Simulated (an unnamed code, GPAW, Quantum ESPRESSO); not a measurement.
**AgI: valence-band photoemission**

Wanted: projected DOS of AgI, weighted into photoemission and X-ray emission spectra, at several levels of theory.

Calculated with the unnamed code, Quantum ESPRESSO 7.5 and GPAW 26.7.0; DFT, PBE, plane-wave PAW, default files, scalar-relativistic, in the first sound run; inputs show where later runs differ.

The database entry behind the starting cell is an old determination (1935), so it need not match the best structure at ambient conditions.

## (1) The structure

It takes space group P6_3mc (No. 186, hexagonal). The conventional cell has a = 4.590 Å, b = 4.590 Å, c = 7.520 Å, α = 90.00°, β = 90.00°, γ = 120.00°. I has 4 Ag at 2.78 to 2.82 Å nearest. Ag has 4 I at 2.78 to 2.82 Å nearest. Farther neighbours and most contacts between anions are not listed.

## (2) Self-consistent run, DOS and bands

The base run gives the projected DOS, from which the spectra are built. The DOS is taken on a denser mesh than the density.

Contents of input.yaml:

```yaml
crystal:
  lattice:
    - [4.59, 0.0, 0.0]
    - [-2.295, 3.9750566034, 0.0]
    - [0.0, 0.0, 7.52]
  atoms:
    - { symbol: I, position: [0.3333333333, 0.6666666667, 0.5] }
    - { symbol: I, position: [0.6666666667, 0.3333333333, 0.0] }
    - { symbol: Ag, position: [0.3333333333, 0.6666666667, 0.13] }
    - { symbol: Ag, position: [0.6666666667, 0.3333333333, 0.63] }
kpoints:
  mp_grid: { grid: [6, 6, 4] }
  band_path:
    path:
      - [[0.0, 0.0, 0.0], [0.5, 0.0, 0.0], [0.333333, 0.333333, 0.0], [0.0, 0.0, 0.0], [0.0, 0.0, 0.5], [0.5, 0.0, 0.5], [0.333333, 0.333333, 0.5], [0.0, 0.0, 0.5]]
      - [[0.5, 0.0, 0.5], [0.5, 0.0, 0.0]]
      - [[0.333333, 0.333333, 0.5], [0.333333, 0.333333, 0.0]]
    npoints: 10
scf:
  occupations: { method: fermi_dirac, width: 0.02 }
  n_extra_bands: 12
hamiltonian:
  xc: pbe
  pseudopotentials: { kind: paw }
output:
  forces: true
  stress: true
  dos:
    projected: true
    de: 0.05
    e_range: [-28, 12]
    nscf_kmesh: { grid: [12, 12, 6] }
  fatbands: true
  write_density: true
  write_potential: true
  elf: true
  volumetric_format: npy
```

Started as:

```console
dft run input.yaml --threads 4 --pin off --max-ram 8192MiB --backend cpu --events-out ev --progress --plain --runs-dir out
```

Numbers of over 12 decimals in the logs are rounded to 6 here.

Log:

```text
scf.n_extra_bands = 12 over 36 filled bands (N_el = 72.0): the run solves 48 bands
Engine: dft, x86_64-unknown-linux-gnu
Pseudopotentials: kind: paw
Pseudopotential: I, paw, valence charge 17, recommended cutoff 420 eV (normal), I.paw
Pseudopotential: Ag, paw, valence charge 19, recommended cutoff 420 eV (normal), Ag.paw
Functional definition: PBE
  parameter kappa = 0.804
  parameter beta = 0.066725
  exchange = pbe_x(kappa = kappa, mu = beta*pi^2/3)
  correlation = pbe_c(beta = beta)
Crystal: 4 atoms, lattice volume = 137.206 Å³
Basis set: ecut = 420 eV, 2731 PW (Γ), exchange–correlation on 64×64×108 points (8 copies of the dense FFT grid, shifted against one another)
Bands: 48, of which v1, the nominal top of the filled ones, is band 36 counted from 1 (35 counted from 0)
Symmetry: 12 space group operations
Space group: P63mc (ITA 186), of the structure as read, at distance tolerance 5.2e-5 Å
k-points: 21 of 144 (time reversal used)
Non-local potential: I, projectors of the file, l = 0: 2, l = 1: 2, l = 2: 2, l = 3: 2
Non-local potential: Ag, projectors of the file, l = 0: 3, l = 1: 2, l = 2: 2, l = 3: 1
PAW form: soft (Blöchl's): semilocal exchange-correlation on the pseudo side does not see the compensation charge
PAW one-centre angular grid: I, 590 points (default); XC on 64 Gauss nodes
PAW one-centre angular grid: Ag, 590 points (default); XC on 64 Gauss nodes
Initial density: superposition of atomic densities (neutral atoms: chi_scale 0, normalization atom), corrected by the library's trained network
Initial wavefunctions: pseudopotential atomic-orbital guess
Functional: x = pbe(κ = 0.804, μ = 0.219515), c = pbe(β = 0.066725)
SCF iter   1: F=—  HF=-30207.962155 eV  |F-HF|=—  |Δ(HF+E_count)|=         —  Δρ=9.45e-4  dr2=2.05e-3  ethr=1.77e-3  ⟨swp⟩=8.3  Hψ=4832  notcnv=0  defer=15
preconditioner: auto → Resta (q_TF=auto, 2.450 Å⁻¹)  ε∞=4.0  [insulator: Δε(μ)=1.371 eV  Ē_g=10.985 eV  σ=0.020 eV  W_gap=1.00  n_scr=34 (ndim 8)  ℏωp=19.0 eV  f_vac=0.219  D(μ)=0.00/eV (n_scr^D=0)  ε∞_Penn≈4.0]
SCF iter   2: F=—  HF=-30207.962825 eV  |F-HF|=—  |Δ(HF+E_count)|=   6.70e-4  Δρ=6.41e-4  dr2=8.40e-4  ethr=2.85e-6  ⟨swp⟩=3.0  Hψ=1796  notcnv=0  defer=102
SCF iter   3: F=—  HF=-30207.962834 eV  |F-HF|=—  |Δ(HF+E_count)|=   8.36e-6  Δρ=2.56e-4  dr2=1.31e-4  ethr=1.17e-6  ⟨swp⟩=2.0  Hψ=1295  notcnv=0  defer=102
SCF iter   4: F=—  HF=-30207.962895 eV  |F-HF|=—  |Δ(HF+E_count)|=   6.17e-5  Δρ=9.59e-5  dr2=1.27e-5  ethr=1.82e-7  ⟨swp⟩=2.0  Hψ=1280  notcnv=0  defer=102
SCF iter   5: F=—  HF=-30207.962914 eV  |F-HF|=—  |Δ(HF+E_count)|=   1.82e-5  Δρ=3.31e-5  dr2=2.42e-6  ethr=1.76e-8  ⟨swp⟩=2.0  Hψ=1235  notcnv=0  defer=102
SCF iter   6: F=—  HF=-30207.962919 eV  |F-HF|=—  |Δ(HF+E_count)|=   4.97e-6  Δρ=8.37e-6  dr2=1.21e-7  ethr=3.36e-9  ⟨swp⟩=2.0  Hψ=1280  notcnv=0  defer=102
SCF iter   7: F=-30207.962919 eV  HF=-30207.962919 eV  |F-HF|=1.99e-8  |Δ(HF+E_count)|=   2.19e-7  Δρ=4.35e-6  dr2=3.04e-8  ethr=1.39e-10  ⟨swp⟩=15.6  Hψ=7291  notcnv=0
SCF 1 converged in 7 iterations: F = -30207.962919 eV  dr2 = 3.04e-8
  greatest PAW one-centre occupation: 1.000 electrons in one spin orbital (limit 2), on the Ag atom at site 3 (counted from 0), in its partial waves of l = 0
NSCF: frozen V_eff on 93 k-points
NSCF: frozen V_eff on 76 k-points
SCF converged after 7 iterations
Free energy (F): -30207.962919 eV
Harris-Foulkes:  -30207.962919 eV  (|F-HF|=1.99e-8)
Internal energy: -30207.962919 eV  (E = F + TS)
E sigma→0 (E₀):  -30207.962919 eV
Fermi energy:    7.468916 eV
--- Per-component energies (eV) ---
  E_band       = -1560.799555
  E_kinetic    = 1434.187303
  E_local      = -11048.307345  (includes V_loc(G=0)·N_el)
  E_nonlocal   = -16.150282
  E_hartree    = 5228.841910
  E_xc         = -623.282293
  E_vxc        = -723.468620  (∫ρ·V_xc dr)
  E_paw        = -17442.114902  (= ΣΔE_a)
  E_vpaw       = -1664.761344  (= ΣTr[D̂ρ^β])
  E_aug_tail   = 0.000604  (compensation charges beyond the density's cutoff)
  E_ewald      = -7741.137914
  E_smearing   = -0.000000  (= −TS)
  E_closure    = -0.000000  (closes the sum)
  Σ components = -30207.962919   (vs F -30207.962919, Δ=0.00e0)
--- Forces (eV/Å), atoms counted from 1 ---
  atom   1  I     -0.00000000    -0.00000000     0.08163386
  atom   2  I      0.00000000     0.00000000     0.08163386
  atom   3  Ag     0.00000000    -0.00000000    -0.08159685
  atom   4  Ag     0.00000000     0.00000000    -0.08159685
  max |Σ_I F_I| component: 7.40e-5 eV/Å
--- Stress (GPa, compression-positive) ---
        1.622545      -0.000000      -0.000000
       -0.000000       1.622545       0.000000
       -0.000000       0.000000       2.238049
  P = ⅓ Tr σ = 1.8277 GPa (18.277 kbar)
--- Band table (eV; the first three rows and the last of 21) ---
  k-point 0: bands = [... 32 lower, 6.0271, 6.7386, 6.7733, 6.7733, 8.1489, 9.4684, 12.5603, 12.5603, ... 8 higher]
  k-point 1: bands = [... 32 lower, 6.1307, 6.1307, 6.6575, 6.6575, 8.8168, 9.5123, 12.3569, 12.6314, ... 8 higher]
  k-point 2: bands = [... 32 lower, 6.3881, 6.3881, 6.3881, 6.3881, 9.4640, 9.4640, 12.4531, 12.4531, ... 8 higher]
  k-point 20: bands = [... 32 lower, 4.8766, 4.8766, 5.6468, 5.6468, 10.7069, 10.7069, 12.4421, 12.4421, ... 8 higher]
```

Elapsed: 8.3 s, on 4 threads of AMD EPYC 9B45 (Zen 5), shared host; peak memory 0.76 GiB.

This step gave:

* free energy: -30207.9629 eV
* Fermi energy: 7.469 eV
* symmetry operations: 12
* pressure: 1.828 GPa
* gap on the k-mesh: 1.376 eV
* zero of energy: valence-band maximum
* share of occupied states in no projected shell: 0.0073 of the occupied states in the window
* gap on the path: 1.376 eV
* least direct gap on the path: 1.376 eV
* valence top on path: 0 eV

The electronic bands at the labelled points (eV, zero at the valence-band maximum; v1 is the highest filled band, c1 the lowest empty one):

```
    point     v4     v3     v2     v1    c1    c2    c3    c4
        Γ  -0.75  -0.04   0.00   0.00  1.38  2.69  5.79  5.79
  halfway  -1.31  -1.27  -0.43  -0.33  2.77  3.67  5.02  5.79
        M  -2.18  -1.79  -1.04  -0.67  3.34  3.62  4.82  5.90
  halfway  -2.33  -1.83  -1.20  -0.95  3.85  4.23  4.62  5.98
        K  -2.55  -1.52  -1.52  -1.25  4.35  4.52  4.52  6.80
  halfway  -1.68  -1.43  -0.53  -0.53  3.12  4.08  5.07  5.33
        Γ  -0.75  -0.04   0.00   0.00  1.38  2.69  5.79  5.79
  halfway  -0.64  -0.64  -0.12  -0.12  2.04  2.74  5.58  5.86
        A  -0.39  -0.39  -0.39  -0.39  2.69  2.69  5.68  5.68
  halfway  -1.16  -1.16  -0.81  -0.81  3.52  3.52  4.98  4.98
        L  -1.23  -1.23  -1.23  -1.23  3.25  3.25  4.92  4.92
  halfway  -1.61  -1.61  -1.15  -1.15  3.66  3.66  5.24  5.24
        H  -1.90  -1.90  -1.13  -1.13  3.93  3.93  5.67  5.67
  halfway  -1.21  -1.21  -1.02  -1.02  3.77  3.77  5.00  5.00
        A  -0.39  -0.39  -0.39  -0.39  2.69  2.69  5.68  5.68
jump to L  -1.23  -1.23  -1.23  -1.23  3.25  3.25  4.92  4.92
  halfway  -1.83  -1.62  -0.99  -0.84  3.10  3.62  5.13  5.18
        M  -2.18  -1.79  -1.04  -0.67  3.34  3.62  4.82  5.90
jump to H  -1.90  -1.90  -1.13  -1.13  3.93  3.93  5.67  5.67
  halfway  -2.34  -1.45  -1.32  -1.32  4.24  4.24  4.73  6.19
        K  -2.55  -1.52  -1.52  -1.25  4.35  4.52  4.52  6.80
```

Of the projections kept (I s, I p, Ag s, Ag d, not projected), the largest for each band there; the rest of the weight can lie on other orbitals:

```
point         v4        v3        v2        v1                  c1                  c2                  c3                  c4
    Γ   I p 0.67  I p 0.68  I p 0.69  I p 0.69           Ag s 0.80           Ag s 0.61  not projected 1.00  not projected 1.00
    M  Ag d 0.50  I p 0.65  I p 0.60  I p 0.67           Ag s 0.64  not projected 0.50  not projected 0.95  not projected 0.57
    K  Ag d 0.59  I p 0.57  I p 0.57  I p 0.59  not projected 0.97           Ag s 0.66           Ag s 0.66  not projected 0.99
    Γ   I p 0.67  I p 0.68  I p 0.69  I p 0.69           Ag s 0.80           Ag s 0.61  not projected 1.00  not projected 1.00
    A   I p 0.68  I p 0.68  I p 0.68  I p 0.68           Ag s 0.64           Ag s 0.64  not projected 0.88  not projected 0.88
    L   I p 0.62  I p 0.62  I p 0.65  I p 0.65           Ag s 0.44           Ag s 0.44  not projected 0.84  not projected 0.84
```

The DOS has structure finer than the step of the table below, so its rows give means over 1 eV, whole bins alone (the curve runs from -14.3 to 9.22 eV). Peaks (eV: height): total -12.5: 21.2, -4.3: 20.7, -4.0: 24.8, -3.1: 37.1; Ag 4d -4.0: 14.5, -3.1: 36.6; I 5p -4.3: 10.0, -3.9: 9.63, -1.1: 4.67; I 5s -12.5: 19.9; Ag 5s -4.3: 2.13, -3.9: 0.854, 3.7: 2.15, 5.0: 0.891.

* holds the states left over by the projection beside any projected weight of its own. The DOS by E, zero at the valence-band maximum; means over each step; values in states/eV/cell:

```
E (eV)   total    Ag 4d     I 5p     I 5s    Ag 5s   Ag 5p*
   -13    1.92   0.0304  0.00113     1.73    0.153   9.2e-4
   -12    2.08   0.0482   1.0e-3     1.97   0.0605  0.00128
   -11       0        0        0        0        0        0
   -10       0        0        0        0        0        0
    -9       0        0        0        0        0        0
    -8       0        0        0        0        0        0
    -7       0        0        0        0        0        0
    -6       0        0        0        0        0        0
    -5       0        0        0        0        0        0
    -4    12.0     6.25     5.06  0.00782    0.634   0.0504
    -3    10.0     9.51    0.289   0.0514    0.130   0.0424
    -2    3.99     2.01     1.71   0.0571    0.140   0.0719
    -1    5.24     1.81     3.25   0.0189   0.0534    0.108
     0   0.746    0.237    0.497   8.6e-4  0.00242  0.00912
     1  5.1e-4        0   2.1e-5   9.0e-5   4.0e-4        0
     2   0.129  0.00152   0.0200   0.0165   0.0884  0.00268
     3    1.52  0.00775    0.272   0.0840    0.883    0.271
     4    2.35   0.0125    0.461   0.0419     1.18    0.646
     5    3.12   0.0161    0.156  0.00728    0.263     2.68
     6    3.42   0.0104   0.0740  0.00239    0.108     3.22
     7    3.44   0.0101   0.0606  0.00307    0.107     3.26
     8    2.34  0.00525   0.0298   9.3e-4   0.0498     2.25
```

Sums over each group's atoms; a table of it gives point samples, which can step over narrow peaks. Table of DOS of the group by E, zero at the valence-band maximum; values in states/eV:

```
E (eV)  Ag3: Ag 4d  I1: I 5p  I1: I 5s  Ag3: Ag 5s
   -14           0         0         0           0
   -13      1.4e-4    1.6e-5    0.0432     0.00902
   -12           0         0         0           0
   -11           0         0         0           0
   -10           0         0         0           0
    -9           0         0         0           0
    -8           0         0         0           0
    -7           0         0         0           0
    -6           0         0         0           0
    -5           0         0         0           0
    -4        12.3      8.01   0.00438       0.545
    -3        31.0     0.348    0.0431       0.227
    -2        1.67      1.44    0.0496       0.131
    -1        2.42      4.42    0.0184      0.0532
     0      0.0740     0.162    1.4e-5      4.2e-5
     1           0         0         0           0
     2     0.00156    0.0168    0.0161      0.0820
     3     0.00581     0.218    0.0821       0.736
     4      0.0123     0.469    0.0307        1.16
     5      0.0333     0.306    0.0160       0.515
     6     0.00752    0.0558   0.00151      0.0803
     7      0.0109    0.0664   0.00385       0.123
     8     0.00472    0.0226    6.8e-4      0.0278
     9     0.00686    0.0261   0.00118      0.0397
```

This run's widths, added to any smearing of the DOS itself: Gaussian 0.6 eV, Lorentzian 0.05 eV. Table of intensity by binding energy, zero at the valence-band maximum; values in % of the maximum within 13 eV:

```
binding energy (eV)  21.2 eV   60 eV  1253.6 eV  1486.7 eV  9251.7 eV
               -1.0    0.204   0.116      0.146      0.151      0.157
               -0.5    0.525   0.247      0.335      0.351      0.419
                0.0     5.35    2.04       3.04       3.23       4.43
                0.5     23.2    8.93       13.3       14.1       19.3
                1.0     41.0    16.6       24.1       25.5       33.8
                1.5     35.5    16.5       22.5       23.6       28.9
                2.0     27.2    16.8       20.5       21.2       21.0
                2.5     40.0    39.0       40.8       41.1       23.9
                3.0     88.1    98.7       98.8       98.8       42.3
                3.5     46.0    39.4       42.6       43.1       27.9
                4.0     98.9    62.8       75.4       77.7       72.4
                4.5     38.1    21.5       27.2       28.3       30.3
                5.0     2.26    1.31       1.64       1.70       1.79
                5.5    0.497   0.341      0.400      0.411      0.368
                6.0    0.278   0.197      0.230      0.236      0.209
                6.5    0.183   0.132      0.154      0.158      0.143
                7.0    0.131  0.0961      0.113      0.116      0.110
                7.5   0.0995  0.0734     0.0872     0.0897     0.0917
                8.0   0.0783  0.0583     0.0706     0.0729     0.0825
                8.5   0.0634  0.0476     0.0595     0.0618     0.0799
                9.0   0.0525  0.0399     0.0524     0.0548     0.0838
                9.5   0.0442  0.0344     0.0486     0.0513     0.0958
               10.0   0.0377  0.0305     0.0485     0.0520      0.121
               10.5   0.0326  0.0283     0.0543     0.0594      0.175
               11.0   0.0285  0.0289     0.0745     0.0833      0.306
               11.5        -  0.0437      0.182      0.208      0.927
               12.0        -   0.618       3.82       4.44       21.5
               12.5        -    2.68       17.4       20.2       98.5
               13.0        -   0.566       3.80       4.42       21.6
               13.5        -  0.0367      0.181      0.209      0.966
               14.0        -  0.0186     0.0630     0.0715      0.298
```

Maxima picked by a test of local sharpness, so broad peaks and shoulders can be missing; peaks within 0.45 eV of a curve's cut are left out. Valence peaks, by row:

```
photon energy (eV)  binding energy (eV)  height (% of the maximum within 13 eV)  main shell  its share (%)
              21.2                4.001                                     100       Ag 4d          53.13
              21.2                3.001                                   89.13       Ag 4d          96.67
              21.2                1.051                                   41.41        I 5p          66.87
                60                4.001                                    63.5       Ag 4d          96.97
                60                3.001                                     100       Ag 4d          99.85
                60                1.151                                   17.09       Ag 4d          93.64
              1254                 12.5                                   17.64        I 5s           93.4
              1254                4.001                                   76.23       Ag 4d           79.9
              1254                3.001                                     100       Ag 4d          98.78
              1254                1.101                                   24.58       Ag 4d          64.28
              1487                 12.5                                   20.52        I 5s          94.11
              1487                4.001                                   78.57       Ag 4d          77.37
              1487                3.001                                     100       Ag 4d          98.58
              1487                1.101                                   25.96       Ag 4d          60.75
              9252                 12.5                                     100        I 5s          98.15
              9252                4.051                                    73.7        I 5p          63.31
              9252                2.951                                   42.82       Ag 4d          88.27
              9252                1.051                                   34.13        I 5p          79.98
```

Shapes are the site's partial DOS without matrix elements, which overweights lines from ligand s bands. Intensity, Ag L-beta2 against emission energy less the core level's binding energy, zero at the valence-band maximum; read off at these points:

emission energy less the core level's binding energy (eV), intensity, Ag L-beta2 (% of the unpolarised maximum) and a bar:
```
   -14.00        1.9 
   -13.50        2.1 
   -13.00        2.4 
   -12.50        2.7 
   -12.00        2.9 
   -11.50        3.1 
   -11.00        3.4 
   -10.50        3.7 #
   -10.00        4.2 #
    -9.50        4.9 #
    -9.00        5.7 #
    -8.50        6.8 ##
    -8.00        8.3 ##
    -7.50       10.3 ###
    -7.00       13.1 ###
    -6.50       17.2 #####
    -6.00       23.5 #######
    -5.50       33.2 ##########
    -5.00       47.8 ##############
    -4.50       66.5 ####################
    -4.00       84.9 #########################
    -3.50       97.3 #############################
    -3.18      100.0 ##############################
    -3.00       99.2 ##############################
    -2.50       89.4 ###########################
    -2.00       73.5 ######################
    -1.50       58.4 #################
    -1.00       45.9 #############
    -0.50       35.1 ##########
     0.00       26.1 #######
     0.50       19.1 #####
     1.00       14.3 ####
```

ELF in the ac plane at fractional y = 0.333, with atoms of I and Ag within 0.2 Å of it. It is the smooth field of the valence electrons, not physical close to the nuclei.

Values, 22 rows by 14 columns, each cell a mean:
```
0.42 0.15 0.07 0.11 0.33 0.64 0.67 0.56 0.32 0.22 0.26 0.51 0.65 0.69
0.36 0.12 0.04 0.08 0.29 0.60 0.69 0.63 0.54 0.46 0.51 0.61 0.68 0.66
0.24 0.07 0.02 0.05 0.18 0.45 0.64 0.67 0.65 0.64 0.65 0.67 0.66 0.53
0.10 0.03 0.01 0.02 0.07 0.20 0.36 0.45 0.50 0.50 0.50 0.47 0.39 0.26
0.06 0.02 0.01 0.02 0.05 0.10 0.15 0.17 0.18 0.19 0.19 0.18 0.16 0.12
0.08 0.05 0.05 0.05 0.07 0.11 0.17 0.23 0.33 0.38 0.36 0.26 0.18 0.13
0.11 0.13 0.16 0.14 0.12 0.14 0.23 0.39 0.55 0.63 0.58 0.44 0.26 0.16
0.17 0.28 0.38 0.32 0.20 0.16 0.26 0.48 0.67 0.80 0.73 0.53 0.32 0.17
0.27 0.48 0.58 0.52 0.34 0.18 0.23 0.45 0.65 0.75 0.69 0.51 0.28 0.16
0.40 0.61 0.67 0.63 0.47 0.23 0.18 0.33 0.50 0.57 0.53 0.38 0.21 0.17
0.52 0.67 0.70 0.67 0.56 0.32 0.16 0.20 0.31 0.37 0.34 0.23 0.16 0.23
0.56 0.67 0.69 0.67 0.59 0.37 0.18 0.14 0.18 0.20 0.19 0.15 0.15 0.28
0.49 0.61 0.64 0.62 0.53 0.34 0.16 0.10 0.11 0.12 0.11 0.09 0.12 0.26
0.34 0.45 0.49 0.46 0.37 0.22 0.09 0.05 0.04 0.04 0.04 0.04 0.07 0.16
0.14 0.21 0.24 0.22 0.16 0.09 0.04 0.02 0.01 0.01 0.01 0.02 0.03 0.06
0.07 0.10 0.12 0.11 0.08 0.05 0.03 0.03 0.04 0.05 0.05 0.03 0.03 0.04
0.09 0.12 0.14 0.13 0.10 0.08 0.10 0.17 0.26 0.31 0.28 0.19 0.11 0.08
0.12 0.15 0.17 0.16 0.13 0.13 0.27 0.46 0.59 0.63 0.61 0.51 0.32 0.15
0.14 0.16 0.18 0.16 0.15 0.23 0.51 0.67 0.68 0.67 0.68 0.69 0.57 0.30
0.19 0.14 0.16 0.15 0.17 0.38 0.65 0.66 0.60 0.56 0.58 0.65 0.67 0.49
0.27 0.14 0.13 0.14 0.23 0.53 0.67 0.60 0.41 0.30 0.36 0.56 0.66 0.62
0.37 0.15 0.10 0.13 0.30 0.62 0.66 0.53 0.25 0.37 0.25 0.47 0.64 0.68
```
Columns run along a (4.6 Å), rows up along c (7.5 Å). Atoms in or near the plane, at fractional coordinates: I at (0.67, 0.00), Ag at (0.67, 0.63).

[end of part 1 of 8]

[Logs are printed without paths, hosts, clocks, repeated set-up lines and the standing remarks that a program may print on its own settings, such as how far it seeks lower states.]

[Hosts, paths, dates, database ids (printed as entryN), source tags and the programs' standing remarks are cut or masked in the printed files.]

[Maps of the electrostatic potential energy from the unnamed code leave out the sawtooth potential of an applied field or a dipole correction, so their vacuum need not be flat; work functions include it.]

[Peak lists hold at most the 14 tallest peaks of each spectrum; further lines can be left out.]
